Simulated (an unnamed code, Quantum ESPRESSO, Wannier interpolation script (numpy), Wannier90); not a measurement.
# HRh: intrinsic spin Hall effect, part 2 of 2

Wanted: a Wannier model of HRh with spin–orbit coupling and its spin Hall conductivity.

Quantum ESPRESSO and Wannier90; PBE, plane waves, spinors with spin–orbit coupling; Wannier interpolation.

So far. Step 2 (SCF on spinors): The moments are lost.

### Step 7. Check of the interpolation

Level of this step: PBE plane-wave DFT on spinors with spin-orbit coupling, PseudoDojo norm-conserving fully relativistic potentials; Wannier interpolation (Wannier90).

Before any sum the model is held against the path.

The input, w.win:

```
(the same file with)
geninterp = true
```

Launch:

```bash
OMP_NUM_THREADS=1 postw90.x w > geninterp.out
```

The log of the run:

```text
[excerpt: banners, tables of k-points and intermediate centres left out]
                                    SYSTEM
                                    ------
                              Lattice Vectors (Ang)
                    a_1     0.000000   2.012479   2.012479
                    a_2     2.012479   0.000000   2.012479
                    a_3     2.012479   2.012479   0.000000
                   Unit Cell Volume:      16.30137  (Ang^3)
                        Reciprocal-Space Vectors (Ang^-1)
                    b_1    -1.561056   1.561056   1.561056
                    b_2     1.561056  -1.561056   1.561056
                    b_3     1.561056   1.561056  -1.561056
 *----------------------------------------------------------------------------*
 |   Site       Fractional Coordinate          Cartesian Coordinate (Ang)     |
 +----------------------------------------------------------------------------+
 | h    1   0.50000   0.50000   0.50000   |    2.01248   2.01248   2.01248    |
 | rh   1   0.00000   0.00000   0.00000   |    0.00000   0.00000   0.00000    |
 *----------------------------------------------------------------------------*
 *-------------------------------- POSTW90 -----------------------------------*
 |  Number of Wannier Functions               :                20             |
 |  Number of electrons per state             :                 1             |
 |  Scissor shift applied to conduction bands :             0.000             |
 |  Number of valence bands                   :       not defined             |
 |  Fermi energy (eV)                         :             0.000             |
 |  Output verbosity (1=low, 5=high)          :                 1             |
 |  Timing Level (1=low, 5=high)              :                 1             |
[... cut ...]
 |  Global interpolation k-points defined     :                 F             |
 *----------------------------------------------------------------------------*
 *----------------------------------------------------------------------------*
 *------------------------Generic Band Interpolation--------------------------*
 |  Compute Properties at given k-points      :                 T             |
 |  Calculate band gradients                  :                 F             |
 |  Write data into a single file             :                 T             |
 *----------------------------------------------------------------------------*
 *---------------------------------- K-MESH ----------------------------------*
 +----------------------------------------------------------------------------+
 |                    Distance to Nearest-Neighbour Shells                    |
 |                    ------------------------------------                    |
 |          Shell             Distance (Ang^-1)          Multiplicity         |
 |          -----             -----------------          ------------         |
 +----------------------------------------------------------------------------+
 | The b-vectors are chosen automatically                                     |
 | The following shells are used:                       1                     |
 +----------------------------------------------------------------------------+
 |                        Shell   # Nearest-Neighbours                        |
 |                        -----   --------------------                        |
 |                          1               8                                 |
 +----------------------------------------------------------------------------+
 | Completeness relation is fully satisfied [Eq. (B1), PRB 56, 12847 (1997)]  |
 +----------------------------------------------------------------------------+
 |                  b_k Vectors (Ang^-1) and Weights (Ang^2)                  |
 |                  ----------------------------------------                  |
 |            No.         b_k(x)      b_k(y)      b_k(z)        w_b           |
 |            ---        --------------------------------     --------        |
 +----------------------------------------------------------------------------+
 |                           b_k Directions (Ang^-1)                          |
 |                           -----------------------                          |
 |            No.           x           y           z                         |
 |            ---        --------------------------------                     |
 +----------------------------------------------------------------------------+
 Reading restart information from file w.chk :
 written on   at 19:43:03 ... done
 *---------------------------------------------------------------------------*
 |                      Generic Band Interpolation routines                  |
 *---------------------------------------------------------------------------*
 |                                All done.                                  |
 *---------------------------------------------------------------------------*
 *===========================================================================*
 *===========================================================================*
 All done: postw90 exiting
```

Wannier model against the run's bands. Electronic bands along the path, in eV, zero at the Fermi level; # counts the bands kept:

```csv
point,#7,#8,#9,#10,#11,#12,#13,#14
Γ,-2.71,-2.70,-1.31,-1.31,-1.30,-1.30,11.39,11.39
halfway,-1.63,-1.63,-1.51,-1.51,-0.73,-0.72,10.19,10.19
X,0.32,0.32,0.56,0.56,1.47,1.47,6.40,6.41
halfway,-0.47,-0.47,0.32,0.32,3.13,3.13,5.62,5.63
U,-1.24,-1.24,-0.05,-0.04,3.85,3.85,5.89,5.90
halfway,-1.74,-1.73,0.09,0.10,3.41,3.41,6.69,6.69
K,-1.24,-1.24,-0.05,-0.04,3.85,3.85,5.89,5.90
halfway,-2.24,-2.24,-1.83,-1.83,-0.03,-0.02,9.07,9.07
Γ,-2.71,-2.70,-1.31,-1.31,-1.30,-1.30,11.39,11.39
halfway,-2.54,-2.54,-1.25,-1.25,-1.07,-1.07,9.06,9.06
L,-3.07,-3.07,-0.07,-0.06,0.08,0.08,6.57,6.57
```

The same for DFT:

```csv
point,#7,#8,#9,#10,#11,#12,#13,#14
Γ,-2.71,-2.70,-1.31,-1.31,-1.30,-1.30,11.39,11.39
X,0.32,0.32,0.56,0.56,1.47,1.47,5.74,5.74
U,-1.24,-1.23,-0.05,-0.04,3.86,3.86,5.55,5.55
K,-1.24,-1.23,-0.05,-0.04,3.86,3.86,5.55,5.55
Γ,-2.71,-2.70,-1.31,-1.31,-1.30,-1.30,11.39,11.39
L,-3.07,-3.07,-0.07,-0.06,0.08,0.08,5.96,5.97
```

This step gave:

- miss along the path near the Fermi energy, r.m.s.: 0.0052 eV
- miss along the path near the Fermi energy, largest: 0.0303 eV

### Step 8. Sums over the zone

The spin Berry curvature peaks sharply where spin–orbit coupling splits states near the Fermi energy, so the sum is repeated on finer meshes, and a temperature smooths the occupation step.

A script takes Wannier90's subspace and gauge as they are, with no iterations of its own, and reads the exact spin matrices. Pairs of states closer than 0.02 eV are damped in the spin and orbital sums (the key broadening serves the optics alone). Meshes are rounded to multiples of the Wannier mesh, and the results are averaged over the point group, which imposes its zeros and equalities. Vectors are given as (σ_yz, σ_zx, σ_xy). The axis is that of the majority spin, which the programs print as a positive magnetization (up less down electrons); the magnetic moment of electrons points against their spin, so papers that count along it give the other sign.

The input, berry.in:

```
seed = w
model = wannier90
reduce_mesh = true
fermi_energy = 19.98004
temperature = 300
threads = 2
electrons = 10
meshes = 42 42 42  90 90 90  138 138 138
outer_window = 8.96 62.85
frozen_window = 8.96 22.98
broadening = 0.05
```

Launch:

```bash
python berry.py berry.in
```

The log of the run:

```text
Wannier interpolation of Berry-phase quantities

 bands 42, functions 20, k-points 216 (6 6 6), neighbours 8
 states in the outer window: 38 to 40; frozen: 10 to 12
 subspace: Omega_I = 14.0072 A^2 [...]; least singular value of the projections 1.57e-01; [...]; share on the trial orbitals 0.9968
 total spread 24.0294 A^2
   n      centre (A)                     spread (A^2)
   1    2.0125    2.0125    2.0125     0.4964
   2    2.0125    2.0125    2.0125     0.4964
   3    0.0000    0.0000    0.0000     1.8558
   4    0.0000    0.0000    0.0000     1.8555
   5    0.0000    0.0000    0.0000     1.9561
   6    0.0000    0.0000    0.0000     1.9558
[...]
sums are averaged over 96 operations of the point group (48 with time reversal)
 Fermi level of the model for 10 electrons at 300 K: 19.9618 eV (-18 meV from the typed one)
 model ready after 8 s

 anomalous Hall conductivity at the Fermi level (S/cm)
   mesh            T = 0: yz          zx          xy    |  T: yz          zx          xy       seconds   points summed
   42   42   42          0.0         0.0         0.0  |         0.0         0.0         0.0      30.5     74088
   90   90   90          0.0         0.0         0.0  |         0.0         0.0         0.0      10.9     25920
  138  138  138          0.0         0.0         0.0  |         0.0         0.0         0.0      32.3     78624
 mesh 42 42 42: spin Hall z:xy x:yz y:zx    1667.8    1667.8    1667.8; orbital    2523.4    2523.4    2523.4; Nernst   0.000   0.000   0.000
 mesh 90 90 90: spin Hall z:xy x:yz y:zx    1662.6    1662.6    1662.6; orbital    2521.1    2521.1    2521.1; Nernst   0.000   0.000   0.000
 mesh 138 138 138: spin Hall z:xy x:yz y:zx    1664.0    1664.0    1664.0; orbital    2520.4    2520.4    2520.4; Nernst   0.000   0.000   0.000
 largest part removed by the averaging on the shifted mesh 42 42 42 (noise of model and mesh): ahc 28, shc 15, ohc 17

 at the Fermi level, T = 300 K: states below 10.000, density of states 2.520 /eV a cell
[...]
plasma energies xx yy zz (eV):    6.993    6.993    6.993
[...]
spin Hall conductivity ((hbar/e) S/cm); rows current, columns field
   x         0.0        0.0        0.0
             0.0        0.0     1664.0
             0.0    -1664.0        0.0
   y         0.0        0.0    -1664.0
             0.0        0.0        0.0
          1664.0        0.0        0.0
   z         0.0     1664.0        0.0
         -1664.0        0.0        0.0
             0.0        0.0        0.0
 orbital (atom-centred) Hall conductivity ((hbar/e) S/cm); rows current, columns field
   x         0.0        0.0        0.0
             0.0        0.0     2520.4
             0.0    -2520.4        0.0
   y         0.0        0.0    -2520.4
             0.0        0.0        0.0
          2520.4        0.0        0.0
   z         0.0     2520.4        0.0
         -2520.4        0.0        0.0
             0.0        0.0        0.0
[...]
done after 81 s
```

Elapsed: 82 s, on 2 threads; peak memory 0.35 GiB.

The model follows the run's bands within 1.5 eV of the Fermi energy to 5.2 meV r.m.s. and 30 meV at worst, inside the 50 and 400 meV that were set as limits.

On the meshes from coarse to fine the spin Hall component z:xy at 300 K reads 1668, 1663 and 1664 (hbar/e) S/cm. The last step changes it by under 1 %, so at the Fermi energy the sum has settled for this model.

T = 300 K, mesh [138, 138, 138]. Table of spin Hall conductivity, z:xy = x:yz = y:zx by shift of the Fermi energy, zero at the neutral filling:

```csv
shift of the Fermi energy (eV),"spin Hall conductivity, z:xy = x:yz = y:zx ((hbar/e) S/cm)"
-1.50,-323
-1.35,-452
-1.20,-263
-1.05,-181
-0.95,-134
-0.80,-60.4
-0.65,35.9
-0.50,180
-0.35,447
-0.20,821
-0.05,1456
0.00,1664
0.05,1750
0.20,1362
0.35,901
0.50,562
0.65,399
0.80,320
0.95,266
1.05,238
1.20,204
1.35,178
1.50,156
```

Lorentzian half width 0.05 eV; sound only where both levels lie in the frozen window. Interband conductivity, Re xx = Re yy = Re zz against photon energy:

```csv
photon energy (eV),"interband conductivity, Re xx = Re yy = Re zz (S/cm)"
0.000,1299
0.200,5791
0.400,6498
0.600,5431
0.800,4980
1.000,4902
1.200,4968
1.400,4861
1.600,4772
1.800,4478
2.000,3595
2.200,3369
2.400,3206
2.600,3060
2.800,3074
3.000,3696
3.200,3494
3.400,3679
3.600,3623
3.800,3456
4.000,3472
4.200,3479
4.400,3292
4.600,3091
4.800,2748
5.000,2421
5.200,2128
5.400,1863
5.600,1688
5.800,1639
6.000,1810
```

### Step 9. Spin Hall conductivity by postw90

postw90 gives one component by its own formula, as a check of size and sign.

The input, w.win:

```
(the same file with)
berry = true
berry_task = shc
shc_method = qiao
berry_kmesh = 24 24 24
shc_alpha = 1
shc_beta = 2
shc_gamma = 3
kubo_adpt_smr = false
kubo_smr_fixed_en_width = 0.02
fermi_energy_min = 18.9800
fermi_energy_max = 20.9800
fermi_energy_step = 0.1
```

Launch:

```bash
OMP_NUM_THREADS=1 mpirun -n 2 postw90.x w > shc.out
```

The log of the run:

```text
[excerpt: banners, tables of k-points and intermediate centres left out]
                                    SYSTEM
                                    ------
                              Lattice Vectors (Ang)
                    a_1     0.000000   2.012479   2.012479
                    a_2     2.012479   0.000000   2.012479
                    a_3     2.012479   2.012479   0.000000
                   Unit Cell Volume:      16.30137  (Ang^3)
                        Reciprocal-Space Vectors (Ang^-1)
                    b_1    -1.561056   1.561056   1.561056
                    b_2     1.561056  -1.561056   1.561056
                    b_3     1.561056   1.561056  -1.561056
 *----------------------------------------------------------------------------*
 |   Site       Fractional Coordinate          Cartesian Coordinate (Ang)     |
 +----------------------------------------------------------------------------+
 | h    1   0.50000   0.50000   0.50000   |    2.01248   2.01248   2.01248    |
 | rh   1   0.00000   0.00000   0.00000   |    0.00000   0.00000   0.00000    |
 *----------------------------------------------------------------------------*
 *-------------------------------- POSTW90 -----------------------------------*
 |  Number of Wannier Functions               :                20             |
 |  Number of electrons per state             :                 1             |
 |  Scissor shift applied to conduction bands :             0.000             |
 |  Number of valence bands                   :       not defined             |
 |  Fermi energy     :      21 steps from   18.980 to   20.980 eV             |
 |  Output verbosity (1=low, 5=high)          :                 1             |
 |  Timing Level (1=low, 5=high)              :                 1             |
[... cut ...]
 +----------------------------------------------------------------------------+
 | Completeness relation is fully satisfied [Eq. (B1), PRB 56, 12847 (1997)]  |
 +----------------------------------------------------------------------------+
 |                  b_k Vectors (Ang^-1) and Weights (Ang^2)                  |
 |                  ----------------------------------------                  |
 |            No.         b_k(x)      b_k(y)      b_k(z)        w_b           |
 |            ---        --------------------------------     --------        |
 +----------------------------------------------------------------------------+
 |                           b_k Directions (Ang^-1)                          |
 |                           -----------------------                          |
 |            No.           x           y           z                         |
 |            ---        --------------------------------                     |
 +----------------------------------------------------------------------------+
 Reading restart information from file w.chk :
 written on   at 19:43:03 ... done
 Reading overlaps from w.mmn in get_AA_R
 Reading spin matrices from w.spn in get_SS_R : Created
 Reading spin matrices from w.spn in get_SHC_R : Created
 Reading overlaps from w.mmn in get_SHC_R
 Properties calculated in module  b e r r y
   * Spin Hall Conductivity
     Qiao's SHC (Phys.Rev.B 98.214402)
     Fermi energy scan
 Calculation started
   k-points       wall      diff
 Interpolation grid: 24 24 24
 Using fixed smearing
       fixed smearing width    0.020 eV
 Output data files related to Spin Hall conductivity:
   * w-shc-fermiscan.dat
 All done: postw90 exiting
```

T = 0 K, mesh [24, 24, 24]. The spin Hall conductivity, z:xy by shift of the Fermi energy, zero at the Fermi energy typed for the model:

```csv
shift of the Fermi energy (eV),"spin Hall conductivity, z:xy ((hbar/e) S/cm)"
-1.000,-142
-0.900,-138
-0.800,-386
-0.700,86.1
-0.600,88.1
-0.500,206
-0.400,213
-0.300,860
-0.200,1012
-0.100,999
0.000,1963
0.100,1901
0.200,1359
0.300,1051
0.400,631
0.500,410
0.600,391
0.700,313
0.800,296
0.900,241
1.000,202
```

The scan is centred on the Fermi energy typed for the model. At zero temperature and on this coarse mesh it is a rough check: at zero shift it gives 1963, and the dense sum at 300 K gave 1664 for this component.

### Step 10. By hand

The volume an atom is 8.15 Å³, and its cube root, d = 2.01 Å, serves as a length scale. One conductance quantum over that length gives (e²/h)/d = 3.874×10⁻⁵ S / 2.01×10⁻⁸ cm = 1927 S/cm. The computed 1664 (ħ/e) × S/cm is 0.86 of that. For a sample with a resistivity of 50 μΩ cm (σ = 2×10⁴ S/cm, a value assumed for the example) the spin Hall angle, θ = (2e/ħ) σ_s/σ, would be 2 × 1664/20000 = 17 %; authors who leave out the factor 2 quote half of that.

### Step 11. Results

```json
{
  "state": "non-magnetic",
  "spin Hall conductivity z:xy (spin:current,field) at 300 K": "1664 (hbar/e) S/cm",
  "orbital Hall conductivity z:xy at 300 K, atom-centred L of all projected shells": "2520 (hbar/e) S/cm",
  "Wannier functions": "20, miss along the path 5.2 meV r.m.s. near the Fermi energy"
}
```

What this shows: The spin Hall conductivity z:xy is 1664 (hbar/e) S/cm, of the size found in the strongest spin Hall conductors. Within ±1.0 eV this spin Hall component is largest in size, about 1750, with the Fermi energy shifted by 0.05 eV; away from zero shift the mesh wasn't checked. Only the intrinsic part is computed; wherever there are carriers, scattering adds side-jump and skew parts of either sign. The typed moments were lost or fell under 0.15 μB, so the values are those of a state taken as non-magnetic. The cell comes from a database of computed structures and need not be a phase that has been made.

[Logs and program files are shortened in this print: banners, set-up blocks, solver, clock and traceback lines can be left out without a mark of their own.]

[Logs are printed without paths, hosts, clocks, repeated set-up lines and the standing remarks that a program may print on its own settings, such as how far it seeks lower states.]

[Hosts, paths, dates, database ids (printed as entryN), source tags and the programs' standing remarks are cut or masked in the printed files.]

[Where a cell is said to come from a database of computed structures, the database is the Materials Project.]

[Lattice constants of own cells that a recipe calls measured were typed without a cited source.]

[This study's Quantum ESPRESSO runs used version 7.5.]
